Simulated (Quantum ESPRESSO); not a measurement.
# NaTiO2: magnetocrystalline anisotropy

Which axis do the moments of NaTiO2 prefer, and by how much?

Main program and level: Quantum ESPRESSO 7.5; PBE; plane waves with PseudoDojo 0.4.1 SR PBE standard potentials, then spin–orbit coupling on the fully relativistic files of the same set.

### 1. Starting point

Symmetry: R-3m, No. 166, trigonal system. The conventional cell has a = 3.013 Å, b = 3.013 Å, c = 16.197 Å, α = 90.00°, β = 90.00°, γ = 120.00°. Na has 6 O at 2.35 Å nearest. Ti has 6 O at 2.07 Å nearest. Nearest to O lie 3 Ti at 2.07 Å and 3 Na at 2.35 Å. Farther neighbours and most contacts between anions are not listed.

The cell comes from Materials Project 2023-11-01, a database of computed structures, and need not be the stable phase.

### 2. Collinear run on scalar-relativistic files

File pw.in:

```
&CONTROL
  calculation = 'scf'
  prefix = 'pwscf'
  outdir = './tmp'
  pseudo_dir = './pseudo'
  disk_io = 'low'
/
&SYSTEM
  ibrav = 0
  celldm(1) = 8
  nat = 4
  ntyp = 3
  ecutwfc = 66
  nbnd = 25
  occupations = 'smearing'
  smearing = 'fd'
  degauss = 0.00734986
  nspin = 2
  starting_magnetization(1) = 0
  starting_magnetization(2) = 0.0833
  starting_magnetization(3) = 0
/
&ELECTRONS
  conv_thr = 8d-11
  electron_maxstep = 150
  mixing_beta = 0.3
/
ATOMIC_SPECIES
Na     22.9898 Na.upf
Ti     47.8670 Ti.upf
O      15.9990 O.upf
CELL_PARAMETERS alat
   0.3558806527754    0.2054677906754    1.2753396637647
  -0.3558806527754    0.2054677906754    1.2753396637647
   0.0000000000000   -0.4109355813744    1.2753396637647
ATOMIC_POSITIONS crystal
Na      0.0000000000    0.0000000000    0.0000000000
Ti      0.5000000000    0.5000000000    0.5000000000
O       0.7638036100    0.7638036100    0.7638036100
O       0.2361963900    0.2361963900    0.2361963900
K_POINTS automatic
8 8 8 0 0 0
```

Started as:

```console
$ OMP_NUM_THREADS=1 mpirun -n 4 pw.x -nk 4 -in pw.in > pw.out
```

Log:

```text
Program PWSCF v.7.5 starts

     Message from routine setup:
     using ibrav=0 with symmetry is DISCOURAGED, use correct ibrav instead

     K-points division:     npool     =       4
     Subspace diagonalization in iterative solution of the eigenvalue problem:

     G-vector sticks info
     --------------------
     sticks:   dense  smooth     PW     G-vecs:    dense   smooth      PW
     Sum        1239    1239    399                20765    20765    3847

     Using Slab Decomposition

     bravais-lattice index     =            0
     lattice parameter (alat)  =       8.0000  a.u.
     unit-cell volume          =     286.4806 (a.u.)^3
     number of atoms/cell      =            4
     number of atomic types    =            3
     number of electrons       =        33.00
     number of Kohn-Sham states=           25
     kinetic-energy cutoff     =      66.0000  Ry
     charge density cutoff     =     264.0000  Ry
     scf convergence threshold =      8.0E-11
     mixing beta               =       0.3000
     number of iterations used =            8  plain     mixing
     Exchange-correlation= PBE
                           (   1   4   3   4   0   0   0)

     celldm(1)=   8.000000  celldm(2)=   0.000000  celldm(3)=   0.000000
     celldm(4)=   0.000000  celldm(5)=   0.000000  celldm(6)=   0.000000

     crystal axes: (cart. coord. in units of alat)
               a(1) = (   0.355881   0.205468   1.275340 )
               a(2) = (  -0.355881   0.205468   1.275340 )
               a(3) = (   0.000000  -0.410936   1.275340 )

     reciprocal axes: (cart. coord. in units 2 pi/alat)
               b(1) = (  1.404965  0.811157  0.261368 )
               b(2) = ( -1.404965  0.811157  0.261368 )
               b(3) = ( -0.000000 -1.622314  0.261368 )

     PseudoPot. # 1 for Na read from file:
     Na.upf
     Pseudo is Norm-conserving, Zval =  9.0
     Generated using ONCVPSP code by D. R. Hamann
     Using radial grid of 1992 points,  4 beta functions with:
                l(1) =   0
                l(2) =   0
                l(3) =   1
                l(4) =   1

     PseudoPot. # 2 for Ti read from file:
     Ti.upf
     Pseudo is Norm-conserving + core correction, Zval = 12.0
     Generated using ONCVPSP code by D. R. Hamann
     Using radial grid of 1586 points,  6 beta functions with:
                l(1) =   0
                l(2) =   0
                l(3) =   1
                l(4) =   1
                l(5) =   2
                l(6) =   2

     PseudoPot. # 3 for O  read from file:
     O.upf
     Pseudo is Norm-conserving + core correction, Zval =  6.0
     Generated using ONCVPSP code by D. R. Hamann
     Using radial grid of  936 points,  5 beta functions with:
                l(1) =   0
                l(2) =   0
                l(3) =   1
                l(4) =   1
                l(5) =   2

     atomic species   valence    mass     pseudopotential
     Na                9.00    22.98980     Na( 1.00)
     Ti               12.00    47.86700     Ti( 1.00)
     O                 6.00    15.99900     O ( 1.00)

     Starting magnetic structure
     atomic species   magnetization
     Na              0.000
     Ti              0.083
     O               0.000

     12 Sym. Ops., with inversion, found

   Cartesian axes

     site n.     atom                  positions (alat units)
         1        Na     tau(   1) = (   0.0000000   0.0000000   0.0000000  )
         2        Ti     tau(   2) = (   0.0000000  -0.0000000   1.9130095  )
         3        O      tau(   3) = (   0.0000000  -0.0000000   2.9223271  )
         4        O      tau(   4) = (   0.0000000  -0.0000000   0.9036919  )

     number of k points=    65  Fermi-Dirac smearing, width (Ry)=  0.0073
                       cart. coord. in units 2pi/alat
        k(    1) = (   0.0000000   0.0000000   0.0000000), wk =   0.0019531
        k(    2) = (  -0.0000000  -0.2027893   0.0326710), wk =   0.0117188
        k(    3) = (  -0.0000000  -0.4055786   0.0653421), wk =   0.0117188
        k(    4) = (  -0.0000000  -0.6083679   0.0980131), wk =   0.0117188
        k(    5) = (   0.0000000   0.8111571  -0.1306841), wk =   0.0058594
        [... 60 further k-points ...]

     Dense  grid:    20765 G-vectors     FFT dimensions: (  60,  60,  60)

     Check: negative core charge=   -0.000014
     Generating pointlists ...
     new r_m :   0.2286 (alat units)  1.8284 (a.u.) for type    1
     new r_m :   0.2019 (alat units)  1.6154 (a.u.) for type    2
     new r_m :   0.2019 (alat units)  1.6154 (a.u.) for type    3

     Initial potential from superposition of free atoms

     starting charge      32.9921, renormalised to      33.0000
     Starting wfcs are   23 randomized atomic wfcs +    2 random wfcs

     Self-consistent Calculation

     iteration #  1     ecut=    66.00 Ry     beta= 0.30
     Davidson diagonalization with overlap
     ethr =  1.00E-02,  avg # of iterations =  4.8

     total energy              =    -276.48842737 Ry
     estimated scf accuracy    <       1.03539216 Ry

     total magnetization       =     0.53 Bohr mag/cell
     absolute magnetization    =     0.54 Bohr mag/cell

     iteration #  2     ecut=    66.00 Ry     beta= 0.30
     Davidson diagonalization with overlap
     ethr =  3.14E-03,  avg # of iterations =  2.0

     total energy              =    -276.66885799 Ry
     estimated scf accuracy    <       0.06895637 Ry

     total magnetization       =     0.72 Bohr mag/cell
     absolute magnetization    =     0.75 Bohr mag/cell

     iteration #  3     ecut=    66.00 Ry     beta= 0.30
     Davidson diagonalization with overlap
     ethr =  2.09E-04,  avg # of iterations =  3.3

     total energy              =    -276.67543960 Ry
     estimated scf accuracy    <       0.01767422 Ry

     total magnetization       =     0.66 Bohr mag/cell
     absolute magnetization    =     0.69 Bohr mag/cell

     [... further iterations left out ...]

     iteration # 15     ecut=    66.00 Ry     beta= 0.30
     Davidson diagonalization with overlap
     ethr =  1.18E-11,  avg # of iterations =  2.4

     total energy              =    -276.67696765 Ry
     estimated scf accuracy    <          1.7E-09 Ry

     total magnetization       =     0.70 Bohr mag/cell
     absolute magnetization    =     0.72 Bohr mag/cell

     iteration # 16     ecut=    66.00 Ry     beta= 0.30
     Davidson diagonalization with overlap
     ethr =  5.01E-12,  avg # of iterations =  2.9

     total energy              =    -276.67696767 Ry
     estimated scf accuracy    <          2.8E-10 Ry

     total magnetization       =     0.70 Bohr mag/cell
     absolute magnetization    =     0.72 Bohr mag/cell

     iteration # 17     ecut=    66.00 Ry     beta= 0.30
     Davidson diagonalization with overlap
     ethr =  8.59E-13,  avg # of iterations =  2.1

     total energy              =    -276.67696767 Ry
     estimated scf accuracy    <          1.3E-10 Ry

     total magnetization       =     0.70 Bohr mag/cell
     absolute magnetization    =     0.72 Bohr mag/cell

     iteration # 18     ecut=    66.00 Ry     beta= 0.30
     Davidson diagonalization with overlap
     ethr =  3.92E-13,  avg # of iterations =  2.3

     Magnetic moment per site  (integrated on atomic sphere of radius R)
     atom   1 (R=0.229)  charge=  8.0016  magn=  0.0008
     atom   2 (R=0.202)  charge=  8.9226  magn=  0.4631
     atom   3 (R=0.202)  charge=  5.7014  magn=  0.0098
     atom   4 (R=0.202)  charge=  5.7014  magn=  0.0098

     End of self-consistent calculation

     Number of k-points >= 100: set verbosity='high' to print the bands.

     the Fermi energy is    11.7904 ev

!    total energy              =    -276.67696767 Ry
     estimated scf accuracy    <          1.8E-11 Ry
     smearing contrib. (-TS)   =      -0.00453749 Ry
     internal energy E=F+TS    =    -276.67243019 Ry

     The total energy is F=E-TS. E is the sum of the following terms:
     one-electron contribution =    -107.12828697 Ry
     hartree contribution      =      69.45570103 Ry
     xc contribution           =     -48.19655996 Ry
     ewald contribution        =    -190.80328429 Ry

     total magnetization       =     0.70 Bohr mag/cell
     absolute magnetization    =     0.72 Bohr mag/cell

     convergence has been achieved in  18 iterations

=------------------------------------------------------------------------------=
   JOB DONE.
=------------------------------------------------------------------------------=
```

Elapsed: 2.7 min, on 4 MPI ranks of Intel Xeon 6975P-C (Granite Rapids), shared host; peak memory 0.59 GiB.

Spin moment in the atom's sphere by atom:

```tsv
atom	spin moment in the atom's sphere (μB)
Na1	0.001
Ti2	0.463
O3	0.010
O4	0.010
```

Numbers from this step:

```yaml
smearing_term_ts: 0.06174 eV
magnetization: 0.702 μB
absolute_magnetization: 0.717 μB
final_state: ferromagnetic
```

### 3. One pass along [001] on 10×10×10

Each pass runs in a folder of its own that holds a copy of a collinear save from that input. The collinear spin density is turned to the axis, and its potential is diagonalised once with spin–orbit coupling on fully relativistic PseudoDojo files; the sums over occupied states, with the smearing term, are then compared.

File pass.in:

```
&CONTROL
  calculation = 'nscf'
  prefix = 'pwscf'
  outdir = './tmp'
  pseudo_dir = './pseudo_fr'
  disk_io = 'nowf'
/
&SYSTEM
  ibrav = 0
  celldm(1) = 8
  nat = 4
  ntyp = 3
  ecutwfc = 66
  nbnd = 50
  occupations = 'smearing'
  smearing = 'fd'
  degauss = 0.00734986
  noncolin = .true.
  lspinorb = .true.
  lforcet = .true.
  starting_magnetization(1) = 0
  angle1(1) = 0
  angle2(1) = -0
  starting_magnetization(2) = 0.0833
  angle1(2) = 0
  angle2(2) = -0
  starting_magnetization(3) = 0
  angle1(3) = 0
  angle2(3) = -0
/
&ELECTRONS
  conv_thr = 8d-11
  electron_maxstep = 150
  mixing_beta = 0.3
  startingpot = 'file'
  startingwfc = 'random'
  diago_thr_init = 1d-09
  diago_full_acc = .true.
/
ATOMIC_SPECIES
Na     22.9898 Na.upf
Ti     47.8670 Ti.upf
O      15.9990 O.upf
CELL_PARAMETERS alat
   0.3558806527754    0.2054677906754    1.2753396637647
  -0.3558806527754    0.2054677906754    1.2753396637647
   0.0000000000000   -0.4109355813744    1.2753396637647
ATOMIC_POSITIONS crystal
Na      0.0000000000    0.0000000000    0.0000000000
Ti      0.5000000000    0.5000000000    0.5000000000
O       0.7638036100    0.7638036100    0.7638036100
O       0.2361963900    0.2361963900    0.2361963900
K_POINTS automatic
10 10 10 0 0 0
```

Started as:

```console
$ OMP_NUM_THREADS=1 mpirun -n 4 pw.x -nk 4 -in pass.in > pass.out
```

Log:

```text
[banner, memory and clock lines left out]
Program PWSCF v.7.5 starts

     Fixed quantization axis for GGA:     0.000000   -0.000000    1.000000
     Message from routine setup:
     using ibrav=0 with symmetry is DISCOURAGED, use correct ibrav instead

     bravais-lattice index     =            0
     lattice parameter (alat)  =       8.0000  a.u.
     unit-cell volume          =     286.4806 (a.u.)^3
     number of atoms/cell      =            4
     number of atomic types    =            3
     number of electrons       =        33.00
     number of Kohn-Sham states=           50
     kinetic-energy cutoff     =      66.0000  Ry
     charge density cutoff     =     264.0000  Ry
     Exchange-correlation= PBE
                           (   1   4   3   4   0   0   0)
     Noncollinear calculation with spin-orbit

     [... lines left out ...]
     PseudoPot. # 1 for Na read from file:
     Na.upf
     Pseudo is Norm-conserving, Zval =  9.0

     PseudoPot. # 2 for Ti read from file:
     Ti.upf
     Pseudo is Norm-conserving + core correction, Zval = 12.0

     PseudoPot. # 3 for O  read from file:
     O.upf
     Pseudo is Norm-conserving + core correction, Zval =  6.0

     atomic species   valence    mass     pseudopotential
     Na                9.00    22.98980     Na( 1.00)
     Ti               12.00    47.86700     Ti( 1.00)
     O                 6.00    15.99900     O ( 1.00)

     12 Sym. Ops., with inversion, found

   Cartesian axes

     site n.     atom                  positions (alat units)
         1        Na     tau(   1) = (   0.0000000   0.0000000   0.0000000  )
         2        Ti     tau(   2) = (   0.0000000  -0.0000000   1.9130095  )
         3        O      tau(   3) = (   0.0000000  -0.0000000   2.9223271  )
         4        O      tau(   4) = (   0.0000000  -0.0000000   0.9036919  )

     number of k points=   116  Fermi-Dirac smearing, width (Ry)=  0.0073

     Number of k-points >= 100: set verbosity='high' to print them.

     Dense  grid:    20765 G-vectors     FFT dimensions: (  60,  60,  60)

     Check: negative core charge=   -0.000014
     Generating pointlists ...
     new r_m :   0.2286 (alat units)  1.8284 (a.u.) for type    1
     new r_m :   0.2019 (alat units)  1.6154 (a.u.) for type    2
     new r_m :   0.2019 (alat units)  1.6154 (a.u.) for type    3
     Message from routine read_rhog:
     some spin components not found

 -----------
Spin angles Theta, Phi (degree) =   0.0000 -0.0000
 -----------

     The potential is recalculated from file :
     [... lines left out ...]
     Starting wfcs are random

     Band Structure Calculation
     Davidson diagonalization with overlap

     ethr =  1.00E-09,  avg # of iterations = 32.3

     End of band structure calculation

     Number of k-points >= 100: set verbosity='high' to print the bands.

     the Fermi energy is    11.7863 ev
     (compare with:    11.7904 eV, computed in scf)
```

The job ended after 3.8 min (4 MPI ranks; peak memory 0.44 GiB).

### 4. One pass along [100] on 10×10×10

Changes to pass.in since step 3:

```diff
@@ -21,10 +21,10 @@
   starting_magnetization(1) = 0
-  angle1(1) = 0
-  angle2(1) = -0
+  angle1(1) = 90
+  angle2(1) = 0
   starting_magnetization(2) = 0.0833
-  angle1(2) = 0
-  angle2(2) = -0
+  angle1(2) = 90
+  angle2(2) = 0
   starting_magnetization(3) = 0
-  angle1(3) = 0
-  angle2(3) = -0
+  angle1(3) = 90
+  angle2(3) = 0
 /
```

Log:

```text
     [... lines left out ...]
Program PWSCF v.7.5 starts
     [... lines left out ...]
     number of atoms/cell      =            4
     [... lines left out ...]
     number of electrons       =        33.00
     number of Kohn-Sham states=           50
     kinetic-energy cutoff     =      66.0000  Ry
     charge density cutoff     =     264.0000  Ry
     [... lines left out ...]
     Noncollinear calculation with spin-orbit
     [... lines left out ...]
      4 Sym. Ops., with inversion, found
     [... lines left out ...]
     number of k points=   282  Fermi-Dirac smearing, width (Ry)=  0.0073
     [... lines left out ...]
Spin angles Theta, Phi (degree) =  90.0000  0.0000
     [... lines left out ...]
     the Fermi energy is    11.7863 ev
     (compare with:    11.7904 eV, computed in scf)
```

Wall time 9.8 min (4 MPI ranks); peak memory 0.44 GiB; 39 min of CPU time.

### 5. One pass along (0.87 0.50 0.00) on 10×10×10

Changes to pass.in since step 4:

```diff
@@ -22,9 +22,9 @@
   angle1(1) = 90
-  angle2(1) = 0
+  angle2(1) = 30
   starting_magnetization(2) = 0.0833
   angle1(2) = 90
-  angle2(2) = 0
+  angle2(2) = 30
   starting_magnetization(3) = 0
   angle1(3) = 90
-  angle2(3) = 0
+  angle2(3) = 30
 /
```

Log:

```text
     [... lines left out ...]
Program PWSCF v.7.5 starts
     [... lines left out ...]
     number of atoms/cell      =            4
     [... lines left out ...]
     number of electrons       =        33.00
     number of Kohn-Sham states=           50
     kinetic-energy cutoff     =      66.0000  Ry
     charge density cutoff     =     264.0000  Ry
     [... lines left out ...]
     Noncollinear calculation with spin-orbit
     [... lines left out ...]
      4 Sym. Ops., with inversion, found
     [... lines left out ...]
     number of k points=   282  Fermi-Dirac smearing, width (Ry)=  0.0073
     [... lines left out ...]
Spin angles Theta, Phi (degree) =  90.0000 30.0000
     [... lines left out ...]
     the Fermi energy is    11.7863 ev
     (compare with:    11.7904 eV, computed in scf)
```

It took 9.8 min on 4 MPI ranks; peak memory 0.44 GiB.

### 6. The smearing term

The sum of energies times occupations is what pw.x prints as eband (for fewer than 100 k points). With Fermi–Dirac smearing the quantity to compare holds −TS as well, computed here from the energies and weights in the run's XML file (meV a cell, from the first axis, mesh 10×10×10):

```tsv
axis	plain sum	−TS	free energy
[001]	0.0000	0.0000	0.0000
[100]	-0.0129	0.0020	-0.0108
(0.87 0.50 0.00)	-0.0129	0.0020	-0.0108
```

(Part 1 of 2 ends here.)

[Logs and program files are shortened in this print: banners, set-up blocks, solver, clock and traceback lines can be left out without a mark of their own.]

[Logs are printed without paths, hosts, clocks, repeated set-up lines and the standing remarks that a program may print on its own settings, such as how far it seeks lower states.]

[Hosts, paths, dates, database ids (printed as entryN), source tags and the programs' standing remarks are cut or masked in the printed files.]

[Where a cell is said to come from a database of computed structures, the database is the Materials Project.]
